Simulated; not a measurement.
### Tc of TmGa3 (Pm-3m) from its phonons

It takes space group Pm-3m (No. 221, cubic). Conventional cell: a = 4.162 Å, b = 4.162 Å, c = 4.162 Å, α = 90.00°, β = 90.00°, γ = 90.00°. Nearest to Tm lie 12 Ga at 2.94 Å. Ga has 4 Tm at 2.94 Å and 8 Ga at 2.94 Å nearest. Farther neighbours are not listed.

```yaml
method: DFT PBEsol, scalar-relativistic, plane waves, PAW, the trivalent lanthanide norm-conserving with 4f in the core
program: unnamed code
settings_of_one_run: cutoff 680.285 eV, 6×6×6 k-mesh, Methfessel-Paxton occupations, smearing width 0.2 eV, 12×12×12 scattering mesh, 2×2×2 q-mesh
cost: 6 runs, 14 min in all on 4 threads of Arm Neoverse V1, shared host (the runs of this entry)
notes: The files freeze the 4f shell of Tm into the core, so its moment is left out. The program’s warnings: mixed PAW set and pseudo functional mismatch. By the run’s own test λ is not converged in the fine mesh: it moves by 9 % between the two finest, and by up to 27 % in the other runs. The run’s transport test calls it not converged in the mesh; ρ(300 K) moves by 5 % in the component that moves most. μ* is a typed number, phonons are harmonic, and spin fluctuations are left out; at μ* = 0.13 McMillan’s formula turns 1 % in λ into about 4.4 % in Tc.
meshes: q 2×2×2, k 6×6×6, scattering 12×12×12
coupling_constant_lambda: 0.539
log_mean_phonon_energy_omega_log: 12.9 meV
allen_dynes_tc_at_mu_star_0p1: 2.48 K
allen_dynes_tc_at_mu_star_0p13: 1.6 K
anisotropic_eliashberg_tc_at_mu_star_0p1: 2.29 K
anisotropic_eliashberg_tc_at_mu_star_0p13: 1.44 K
```

In the last run (PBEsol, q 2×2×2, k 6×6×6, scattering 12×12×12), with λ = 0.54 and ħω_log = 12.9 meV, Tc at μ* = 0.13 is 1.6 K by McMillan's formula, 1.6 K by Allen and Dynes's and 1.4 K by the anisotropic Eliashberg equations. Raising μ* from 0.10 to 0.16 lowers the Allen–Dynes value from 2.5 to 0.94 K.

[Logs are printed without paths, hosts, clocks, repeated set-up lines and the standing remarks that a program may print on its own settings, such as how far it seeks lower states.]

[Hosts, paths, dates, database ids (printed as entryN), source tags and the programs' standing remarks are cut or masked in the printed files.]
